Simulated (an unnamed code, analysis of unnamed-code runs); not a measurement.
**A hop of Mg in Mg2NCl (R-3m), charge +2**

Aim: the barrier of one jump in Mg2NCl (R-3m) at charge +2: Mg_i by the interstitialcy path. The model is a cell of 72 host atoms with 1 Mg put in; Mg is the atom that moves.

Program: the unnamed code. Level of theory: plane-wave PAW DFT, PBEsol; nudged elastic band between two relaxed defect structures at fixed charge in a uniform background. Results are calculated unless marked as measured.

## (1) Set-up

The cell holds 73 atoms: 37 Mg, 18 N and 18 Cl. Its edges and angles: a = 9.861 Å, b = 9.861 Å, c = 12.456 Å, α = 74.7°, β = 74.7°, γ = 60.0°. It derives from Mg2NCl (space group R-3m). Nearest the centre at fractional (0.360, 0.527, 0.880): Mg13 at 1.09 Å, Mg73 at 1.09 Å, N39 at 1.81 Å, Cl36 at 2.17 Å, Cl44 at 2.17 Å, Mg29 at 2.57 Å, Mg37 at 2.57 Å, N15 at 2.95 Å. The cell carries charge +2.

Coordinates:

```xyz
73
Lattice="-4.9305 8.5399 0.0000 -9.8610 0.0000 0.0000 -3.2870 1.8977 11.8639" Properties=species:S:1:pos:R:3 pbc="T T T"
Mg   -4.9305    2.8466    3.9720
Mg   -1.6435    0.9489    1.9599
N    -3.2870    1.8977    2.9660
Cl    0.0000    0.0000    0.0000
Mg   -6.5740    3.7955    9.9040
Mg   -3.2870    1.8977    7.8919
N    -4.9305    2.8466    8.8979
Cl   -1.6435    0.9489    5.9320
Mg   -8.2175    2.8466    3.9720
Mg   -4.9305    0.9489    1.9599
N    -6.5740    1.8977    2.9660
Cl   -3.2870    0.0000    0.0000
Mg   -9.8610    3.7955    9.9040
Mg   -6.5740    1.8977    7.8919
N    -8.2175    2.8466    8.8979
Cl   -4.9305    0.9489    5.9320
Mg  -11.5045    2.8466    3.9720
Mg   -8.2175    0.9489    1.9599
N    -9.8610    1.8977    2.9660
Cl   -6.5740    0.0000    0.0000
Mg  -13.1480    3.7955    9.9040
Mg   -9.8610    1.8977    7.8919
N   -11.5045    2.8466    8.8979
Cl   -8.2175    0.9489    5.9320
Mg   -6.5740    5.6932    3.9720
Mg   -3.2870    3.7955    1.9599
N    -4.9305    4.7444    2.9660
Cl   -1.6435    2.8466    0.0000
Mg   -8.2175    6.6421    9.9040
Mg   -4.9305    4.7444    7.8919
N    -6.5740    5.6932    8.8979
Cl   -3.2870    3.7955    5.9320
Mg   -9.8610    5.6932    3.9720
Mg   -6.5740    3.7955    1.9599
N    -8.2175    4.7444    2.9660
Cl   -4.9305    2.8466    0.0000
Mg  -11.5045    6.6421    9.9040
Mg   -8.2175    4.7444    7.8919
N    -9.8610    5.6932    8.8979
Cl   -6.5740    3.7955    5.9320
Mg  -13.1480    5.6932    3.9720
Mg   -9.8610    3.7955    1.9599
N   -11.5045    4.7444    2.9660
Cl   -8.2175    2.8466    0.0000
Mg  -14.7915    6.6421    9.9040
Mg  -11.5045    4.7444    7.8919
N   -13.1480    5.6932    8.8979
Cl   -9.8610    3.7955    5.9320
Mg   -8.2175    8.5399    3.9720
Mg   -4.9305    6.6421    1.9599
N    -6.5740    7.5910    2.9660
Cl   -3.2870    5.6932    0.0000
Mg   -9.8610    9.4887    9.9040
Mg   -6.5740    7.5910    7.8919
N    -8.2175    8.5399    8.8979
Cl   -4.9305    6.6421    5.9320
Mg  -11.5045    8.5399    3.9720
Mg   -8.2175    6.6421    1.9599
N    -9.8610    7.5910    2.9660
Cl   -6.5740    5.6932    0.0000
Mg  -13.1480    9.4887    9.9040
Mg   -9.8610    7.5910    7.8919
N   -11.5045    8.5399    8.8979
Cl   -8.2175    6.6421    5.9320
Mg  -14.7915    8.5399    3.9720
Mg  -11.5045    6.6421    1.9599
N   -13.1480    7.5910    2.9660
Cl   -9.8610    5.6932    0.0000
Mg  -16.4350    9.4887    9.9040
Mg  -13.1480    7.5910    7.8919
N   -14.7915    8.5399    8.8979
Cl  -11.5045    6.6421    5.9320
Mg   -9.8610    5.6932   10.9862
```

The cell's shortest repeat is 9.9 Å.

## (2) Relaxation of the start point, charge +2

A barrier is counted from a minimum, so both ends are relaxed first. Small random displacements break the symmetry of the ideal sites, so that the defect can distort if it gains by it. The charge of +2 is set by the electron count, and a uniform background keeps the cell neutral.

The input, qp2.start/input.yaml:

```yaml
crystal:
  lattice:
    - [-4.93049287, 8.53986416, 0.0]
    - [-9.86098574, 0.0, 0.0]
    - [-3.28699525, 1.89774759, 11.86390252]
  atoms:
    - { symbol: Mg, position: [0.25893348, 0.25893348, 0.33479935] }
    - { symbol: Mg, position: [0.07439986, 0.07439986, 0.16520065] }
    - { symbol: "N", position: [0.16666667, 0.16666667, 0.25] }
    - { symbol: Cl, position: [0.0, 0.0, 0.0] }
    - { symbol: Mg, position: [0.25893348, 0.25893348, 0.83479935] }
    - { symbol: Mg, position: [0.07439986, 0.07439986, 0.66520065] }
    - { symbol: "N", position: [0.16666667, 0.16666667, 0.75] }
    - { symbol: Cl, position: [0.0, 0.0, 0.5] }
    - { symbol: Mg, position: [0.25893348, 0.59226681, 0.33479935] }
    - { symbol: Mg, position: [0.07439986, 0.40773319, 0.16520065] }
    - { symbol: "N", position: [0.16666667, 0.5, 0.25] }
    - { symbol: Cl, position: [0.0, 0.33333333, 0.0] }
    - { symbol: Mg, position: [0.25893348, 0.59226681, 0.83479935] }
    - { symbol: Mg, position: [0.07439986, 0.40773319, 0.66520065] }
    - { symbol: "N", position: [0.16666667, 0.5, 0.75] }
    - { symbol: Cl, position: [0.0, 0.33333333, 0.5] }
    - { symbol: Mg, position: [0.25893348, 0.92560014, 0.33479935] }
    - { symbol: Mg, position: [0.07439986, 0.74106652, 0.16520065] }
    - { symbol: "N", position: [0.16666667, 0.83333333, 0.25] }
    - { symbol: Cl, position: [0.0, 0.66666667, 0.0] }
    - { symbol: Mg, position: [0.25893348, 0.92560014, 0.83479935] }
    - { symbol: Mg, position: [0.07439986, 0.74106652, 0.66520065] }
    - { symbol: "N", position: [0.16666667, 0.83333333, 0.75] }
    - { symbol: Cl, position: [0.0, 0.66666667, 0.5] }
    - { symbol: Mg, position: [0.59226681, 0.25893348, 0.33479935] }
    - { symbol: Mg, position: [0.40773319, 0.07439986, 0.16520065] }
    - { symbol: "N", position: [0.5, 0.16666667, 0.25] }
    - { symbol: Cl, position: [0.33333333, 0.0, 0.0] }
    - { symbol: Mg, position: [0.59226681, 0.25893348, 0.83479935] }
    - { symbol: Mg, position: [0.40773319, 0.07439986, 0.66520065] }
    - { symbol: "N", position: [0.5, 0.16666667, 0.75] }
    - { symbol: Cl, position: [0.33333333, 0.0, 0.5] }
    - { symbol: Mg, position: [0.59226681, 0.59226681, 0.33479935] }
    - { symbol: Mg, position: [0.40773319, 0.40773319, 0.16520065] }
    - { symbol: "N", position: [0.5, 0.5, 0.25] }
    - { symbol: Cl, position: [0.33333333, 0.33333333, 0.0] }
    - { symbol: Mg, position: [0.59226681, 0.59226681, 0.83479935] }
    - { symbol: Mg, position: [0.40773319, 0.40773319, 0.66520065] }
    - { symbol: "N", position: [0.5, 0.5, 0.75] }
    - { symbol: Cl, position: [0.33333333, 0.33333333, 0.5] }
    - { symbol: Mg, position: [0.59226681, 0.92560014, 0.33479935] }
    - { symbol: Mg, position: [0.40773319, 0.74106652, 0.16520065] }
    - { symbol: "N", position: [0.5, 0.83333333, 0.25] }
    - { symbol: Cl, position: [0.33333333, 0.66666667, 0.0] }
    - { symbol: Mg, position: [0.59226681, 0.92560014, 0.83479935] }
    - { symbol: Mg, position: [0.40773319, 0.74106652, 0.66520065] }
    - { symbol: "N", position: [0.5, 0.83333333, 0.75] }
    - { symbol: Cl, position: [0.33333333, 0.66666667, 0.5] }
    - { symbol: Mg, position: [0.92560014, 0.25893348, 0.33479935] }
    - { symbol: Mg, position: [0.74106652, 0.07439986, 0.16520065] }
    - { symbol: "N", position: [0.83333333, 0.16666667, 0.25] }
    - { symbol: Cl, position: [0.66666667, 0.0, 0.0] }
    - { symbol: Mg, position: [0.92560014, 0.25893348, 0.83479935] }
    - { symbol: Mg, position: [0.74106652, 0.07439986, 0.66520065] }
    - { symbol: "N", position: [0.83333333, 0.16666667, 0.75] }
    - { symbol: Cl, position: [0.66666667, 0.0, 0.5] }
    - { symbol: Mg, position: [0.92560014, 0.59226681, 0.33479935] }
    - { symbol: Mg, position: [0.74106652, 0.40773319, 0.16520065] }
    - { symbol: "N", position: [0.83333333, 0.5, 0.25] }
    - { symbol: Cl, position: [0.66666667, 0.33333333, 0.0] }
    - { symbol: Mg, position: [0.92560014, 0.59226681, 0.83479935] }
    - { symbol: Mg, position: [0.74106652, 0.40773319, 0.66520065] }
    - { symbol: "N", position: [0.83333333, 0.5, 0.75] }
    - { symbol: Cl, position: [0.66666667, 0.33333333, 0.5] }
    - { symbol: Mg, position: [0.92560014, 0.92560014, 0.33479935] }
    - { symbol: Mg, position: [0.74106652, 0.74106652, 0.16520065] }
    - { symbol: "N", position: [0.83333333, 0.83333333, 0.25] }
    - { symbol: Cl, position: [0.66666667, 0.66666667, 0.0] }
    - { symbol: Mg, position: [0.92560014, 0.92560014, 0.83479935] }
    - { symbol: Mg, position: [0.74106652, 0.74106652, 0.66520065] }
    - { symbol: "N", position: [0.83333333, 0.83333333, 0.75] }
    - { symbol: Cl, position: [0.66666667, 0.66666667, 0.5] }
    - { symbol: Mg, position: [0.460884, 0.460884, 0.92602] }
total_charge: 2
basis:
  ecutwfc: 420
  xc_grid: 2
hamiltonian:
  xc: pbesol
kpoints:
  mp_grid: { grid: [1, 1, 1], shift: [0.25, 0.25, 0.25] }
scf:
  occupations: { method: fixed }
  max_iter: 120
output:
  forces: true
relax:
  f_tol: 0.02
  max_steps: 70
  random_displacement: { amplitude: 0.03, seed: 2868 }
```

Run with:

```sh
dft run input.yaml --threads 32 --pin off --max-ram 131891MiB --backend cuda --events-out ev --progress --plain --runs-dir out
```

Numbers of over 12 decimals in the logs are rounded to 6 here.

What it wrote:

```text
[...]
Engine: dft, aarch64-unknown-linux-gnu
[...]
Pseudopotential: Mg, paw, valence charge 10, recommended cutoff 420 eV (normal), Mg.paw
Pseudopotential: N, paw, valence charge 5, recommended cutoff 420 eV (normal), N.paw
Pseudopotential: Cl, paw, valence charge 7, recommended cutoff 420 eV (normal), Cl.paw
Functional definition: PBEsol
[...]
Crystal: 73 atoms, lattice volume = 999.077 Å³
Basis set: ecut = 420 eV, 19563 PW (Γ), exchange–correlation on 144×144×180 points (8 copies of the dense FFT grid, shifted against one another)
Bands: 365, of which v1, the nominal top of the filled ones, is band 292 counted from 1 (291 counted from 0)
[...]
k-points: 1
[...]
Functional: x = pbesol(κ = 0.804, μ = 0.123457), c = pbesol(β = 0.046)
SCF iter   1: F=—  HF=-96750.294854 eV  |F-HF|=—  |Δ(HF+E_count)|=         —  Δρ=7.66e-3  dr2=7.94e-1  ethr=1.77e-3  ⟨swp⟩=5.0  Hψ=1071  notcnv=0  defer=70
[...]
SCF iter   2: F=—  HF=-96750.071095 eV  |F-HF|=—  |Δ(HF+E_count)|=   2.24e-1  Δρ=3.60e-3  dr2=2.39e-1  ethr=1.36e-4  ⟨swp⟩=2.0  Hψ=460  notcnv=0  defer=71
[...]
SCF 1 converged in 7 iterations: F = -96749.969679 eV  dr2 = 5.16e-6
[...]
relax step   1: F+E_penalty+E_count = -96749.96967902 eV  Δ(F+E_penalty+E_count) = +0.000e0 eV  max|allowed force component| = 4.518e0 eV/Å  Δτ_max = 0.0000 Å  (7 SCF iters, dr2 threshold 1.00e-5 eV,  [...]
[...]
SCF iter   1: F=—  HF=-96753.513321 eV  |F-HF|=—  |Δ(HF+E_count)|=         —  Δρ=1.39e-2  dr2=2.06e0  ethr=3.51e-4  ⟨swp⟩=1.0  Hψ=1219  notcnv=0  defer=69
[...]
SCF iter   2: F=—  HF=-96753.103227 eV  |F-HF|=—  |Δ(HF+E_count)|=   4.10e-1  Δρ=7.15e-3  dr2=4.06e-1  ethr=3.51e-4  ⟨swp⟩=2.0  Hψ=408  notcnv=0  defer=71
[...]
SCF 9 converged in 7 iterations: F = -96754.238514 eV  dr2 = 1.18e-8
[...]
SCF converged after 7 iterations
[...]
```

It took 7.8 s on 1 × NVIDIA GB200 with 32 threads of Arm Neoverse V2, shared host; peak memory 1.5 GiB; 25 s of CPU time.

Step by step:

```tsv
step	energy less that of the first step (eV)	largest force component (eV/Å)
1	0.0000	4.5175
2	-3.0499	2.0888
3	-4.0513	0.6404
4	-4.1988	0.8713
5	-4.2607	0.0725
6	-4.2656	0.0522
7	-4.2680	0.0371
8	-4.2653	0.0761
9	-4.2688	0.0096
```

Relaxation step 8 was tried and not accepted.

The atoms that moved most (Å, from the sites as typed, ahead of the random displacement):

```tsv
atom	dx	dy	dz	length
Mg29	0.252	0.143	-0.174	0.338
Mg13	0.002	-0.289	-0.170	0.335
Mg37	-0.253	0.145	-0.154	0.330
N39	0.006	-0.002	0.306	0.306
Mg34	-0.003	0.000	0.292	0.292
Cl36	0.177	-0.103	0.144	0.250
Cl60	-0.016	0.183	0.147	0.235
Cl44	-0.159	-0.074	0.149	0.230
```

Neighbours of Mg73 at the end:

```tsv
atom	distance (Å)
N39	1.978
Cl60	2.243
Cl44	2.243
Cl36	2.245
Mg29	2.616
Mg13	2.620
Mg37	2.628
Mg34	2.934
```

Read from the output:

| Item | Value |
| --- | --- |
| free energy | -96754.2385 eV |
| r.m.s. move of the farther half of the atoms | 0.06434 Å |
| largest move from the ideal geometry of this structure, a common shift of the far atoms taken out | 0.3391 Å |

The relaxation gained 4.269 eV and ended with a largest force component of 0.0096 eV/Å.

## (3) Relaxation of the end point, charge +2

The end point is relaxed in the same cell and settings, so that the two energies compare. Atoms more than 3.2 Å from the middle of the hop start where the first relaxation left them, the nearer ones on or close to their ideal places, with small random displacements.

The input, qp2.end/input.yaml:

```yaml
crystal:
  lattice:
    - [-4.93049287, 8.53986416, 0.0]
    - [-9.86098574, 0.0, 0.0]
    - [-3.28699525, 1.89774759, 11.86390252]
  atoms:
    - { symbol: Mg, position: [0.25432649, 0.25465647, 0.3406524] }
    - { symbol: Mg, position: [0.07456043, 0.07487964, 0.16413875] }
    - { symbol: "N", position: [0.16598226, 0.16623418, 0.25093595] }
    - { symbol: Cl, position: [0.00075252, 0.00019317, -0.00494678] }
    - { symbol: Mg, position: [0.25689484, 0.25714704, 0.83039389] }
    - { symbol: Mg, position: [0.07628145, 0.07643403, 0.65842091] }
    - { symbol: "N", position: [0.16747667, 0.16768173, 0.74426998] }
    - { symbol: Cl, position: [0.00064025, 0.00054349, 0.49704864] }
    - { symbol: Mg, position: [0.25492736, 0.59751641, 0.34064198] }
    - { symbol: Mg, position: [0.0713644, 0.40797308, 0.16976596] }
    - { symbol: "N", position: [0.16409758, 0.49978811, 0.25509381] }
    - { symbol: Cl, position: [0.0002322, 0.33463187, -0.00433798] }
    - { symbol: Mg, position: [0.0387, 0.7054, 0.8257] }
    - { symbol: Mg, position: [0.07640454, 0.40669244, 0.65847597] }
    - { symbol: "N", position: [0.16666667, 0.5, 0.75] }
    - { symbol: Cl, position: [-0.00080457, 0.33373658, 0.49827669] }
    - { symbol: Mg, position: [0.25714507, 0.92744116, 0.33518212] }
    - { symbol: Mg, position: [0.0714087, 0.7402752, 0.1699367] }
    - { symbol: "N", position: [0.16632388, 0.83384305, 0.25166756] }
    - { symbol: Cl, position: [0.0, 0.66666667, 0.0] }
    - { symbol: Mg, position: [0.25679852, 0.93212401, 0.83045262] }
    - { symbol: Mg, position: [0.06927579, 0.74750456, 0.65176842] }
    - { symbol: "N", position: [0.16666667, 0.83333333, 0.75] }
    - { symbol: Cl, position: [-0.0003304, 0.66748826, 0.49720697] }
    - { symbol: Mg, position: [0.59717982, 0.25526467, 0.34062837] }
    - { symbol: Mg, position: [0.40773832, 0.07160881, 0.1697684] }
    - { symbol: "N", position: [0.4995075, 0.16446932, 0.25497827] }
    - { symbol: Cl, position: [0.33486965, -7.678e-05, -0.00447731] }
    - { symbol: Mg, position: [0.59226681, 0.25893348, 0.83479935] }
    - { symbol: Mg, position: [0.4065091, 0.07657111, 0.65844654] }
    - { symbol: "N", position: [0.5004772, 0.16537745, 0.74215755] }
    - { symbol: Cl, position: [0.33368684, -0.00073697, 0.49824198] }
    - { symbol: Mg, position: [0.59261429, 0.59287979, 0.33780849] }
    - { symbol: Mg, position: [0.40220006, 0.40267975, 0.18919572] }
    - { symbol: "N", position: [0.49939654, 0.49968074, 0.25642604] }
    - { symbol: Cl, position: [0.33333333, 0.33333333, 0.0] }
    - { symbol: Mg, position: [0.59226681, 0.59226681, 0.83479935] }
    - { symbol: Mg, position: [0.40773319, 0.40773319, 0.66520065] }
    - { symbol: "N", position: [0.5, 0.5, 0.75] }
    - { symbol: Cl, position: [0.33312464, 0.33323253, 0.49931226] }
    - { symbol: Mg, position: [0.59201739, 0.92426611, 0.33682882] }
    - { symbol: Mg, position: [0.40803745, 0.74048235, 0.17045314] }
    - { symbol: "N", position: [0.50036355, 0.83261546, 0.25189472] }
    - { symbol: Cl, position: [0.33333333, 0.66666667, 0.0] }
    - { symbol: Mg, position: [0.59313931, 0.92736484, 0.8285169] }
    - { symbol: Mg, position: [0.40773319, 0.74106652, 0.66520065] }
    - { symbol: "N", position: [0.5006382, 0.8380231, 0.74263148] }
    - { symbol: Cl, position: [0.33526624, 0.66370822, 0.50601014] }
    - { symbol: Mg, position: [0.92711799, 0.25742407, 0.33523577] }
    - { symbol: Mg, position: [0.74003146, 0.07170381, 0.1699584] }
    - { symbol: "N", position: [0.83355861, 0.16657331, 0.25172752] }
    - { symbol: Cl, position: [0.66615042, 0.00594548, -0.00674983] }
    - { symbol: Mg, position: [0.93185544, 0.2570508, 0.83044495] }
    - { symbol: Mg, position: [0.7474773, 0.06931679, 0.65163734] }
    - { symbol: "N", position: [0.83806925, 0.16580072, 0.74192725] }
    - { symbol: Cl, position: [0.66737662, -0.0002598, 0.49715945] }
    - { symbol: Mg, position: [0.92397053, 0.59227914, 0.336868] }
    - { symbol: Mg, position: [0.74023942, 0.40824518, 0.17048235] }
    - { symbol: "N", position: [0.83235478, 0.5005937, 0.25191487] }
    - { symbol: Cl, position: [0.66666667, 0.33333333, 0.0] }
    - { symbol: Mg, position: [0.9271181, 0.59342447, 0.82854348] }
    - { symbol: Mg, position: [0.74700263, 0.40495236, 0.66368054] }
    - { symbol: "N", position: [0.83786676, 0.50083381, 0.74267161] }
    - { symbol: Cl, position: [0.66367555, 0.33531447, 0.50593472] }
    - { symbol: Mg, position: [0.92681285, 0.92709694, 0.33465045] }
    - { symbol: Mg, position: [0.7403411, 0.74049729, 0.16712047] }
    - { symbol: "N", position: [0.83233588, 0.83263357, 0.25151406] }
    - { symbol: Cl, position: [0.66691748, 0.66683747, -0.0056322] }
    - { symbol: Mg, position: [0.92698964, 0.92719031, 0.82845522] }
    - { symbol: Mg, position: [0.74717855, 0.74726751, 0.65234063] }
    - { symbol: "N", position: [0.83446414, 0.83462152, 0.74331573] }
    - { symbol: Cl, position: [0.66312547, 0.66319515, 0.50600765] }
    - { symbol: Mg, position: [0.259062, 0.592395, 0.834222] }
total_charge: 2
basis:
  ecutwfc: 420
  xc_grid: 2
hamiltonian:
  xc: pbesol
kpoints:
  mp_grid: { grid: [1, 1, 1], shift: [0.25, 0.25, 0.25] }
scf:
  occupations: { method: fixed }
  max_iter: 120
output:
  forces: true
relax:
  f_tol: 0.02
  max_steps: 70
  random_displacement: { amplitude: 0.01, seed: 2868 }
```

What it wrote:

```text
[...]
Crystal: 73 atoms, lattice volume = 999.077 Å³
Basis set: ecut = 420 eV, 19563 PW (Γ), exchange–correlation on 144×144×180 points (8 copies of the dense FFT grid, shifted against one another)
Bands: 365, of which v1, the nominal top of the filled ones, is band 292 counted from 1 (291 counted from 0)
[...]
k-points: 1
[...]
SCF iter   1: F=—  HF=-96746.224879 eV  |F-HF|=—  |Δ(HF+E_count)|=         —  Δρ=7.94e-3  dr2=7.90e-1  ethr=1.77e-3  ⟨swp⟩=6.0  Hψ=1071  notcnv=0  defer=70
[...]
SCF iter   2: F=—  HF=-96745.999665 eV  |F-HF|=—  |Δ(HF+E_count)|=   2.25e-1  Δρ=3.60e-3  dr2=2.16e-1  ethr=1.35e-4  ⟨swp⟩=3.0  Hψ=538  notcnv=0  defer=71
[...]
SCF 1 converged in 7 iterations: F = -96745.906528 eV  dr2 = 3.95e-6
[...]
relax step   1: F+E_penalty+E_count = -96745.90652755 eV  Δ(F+E_penalty+E_count) = +0.000e0 eV  max|allowed force component| = 9.025e0 eV/Å  Δτ_max = 0.0000 Å  (7 SCF iters, dr2 threshold 1.00e-5 eV,  [...]
[...]
SCF 9 converged in 3 iterations: F = -96753.500081 eV  dr2 = 3.86e-8
[...]
SCF converged after 3 iterations
[...]
```

It took 6.6 s on 1 × NVIDIA GB200 with 32 threads; peak memory 1.4 GiB.

Step by step:

```tsv
step	energy less that of the first step (eV)	largest force component (eV/Å)
1	0.0000	9.0252
2	-5.5119	4.1968
3	-7.1254	1.0055
4	-7.5405	0.3649
5	-7.5360	0.3055
6	-7.5858	0.0818
7	-7.5862	0.1285
8	-7.5936	0.0175
9	-7.5936	0.0175
```

Relaxation step 5 was tried and not accepted.

The atoms that moved most (Å, from the sites as typed, ahead of the random displacement):

```tsv
atom	dx	dy	dz	length
Mg61	0.396	-0.232	0.172	0.490
Mg69	-0.398	-0.217	0.180	0.488
Mg73	-0.012	0.454	0.112	0.468
Mg34	0.008	0.002	-0.271	0.272
Mg22	0.002	0.066	-0.247	0.255
Cl20	-0.004	0.003	0.252	0.252
N71	-0.002	0.065	0.167	0.179
Mg62	0.002	-0.051	-0.136	0.146
```

Neighbours of Mg73 at the end:

```tsv
atom	distance (Å)
N39	1.952
N23	2.360
Mg13	2.363
N15	2.383
Cl44	2.509
Cl36	2.515
Mg46	2.763
Mg38	2.776
```

Numbers from this step:

- free energy: -96753.5001 eV
- r.m.s. move of the farther half of the atoms: 0.02757 Å
- largest move from the ideal geometry of this structure, a common shift of the far atoms taken out: 0.4716 Å

The relaxation gained 7.594 eV and ended with a largest force component of 0.018 eV/Å. The end lies 0.738 eV above the start.

(Continued in part 2 of 3.)

[Logs are printed without paths, hosts, clocks, repeated set-up lines and the standing remarks that a program may print on its own settings, such as how far it seeks lower states.]

[Hosts, paths, dates, database ids (printed as entryN), source tags and the programs' standing remarks are cut or masked in the printed files.]
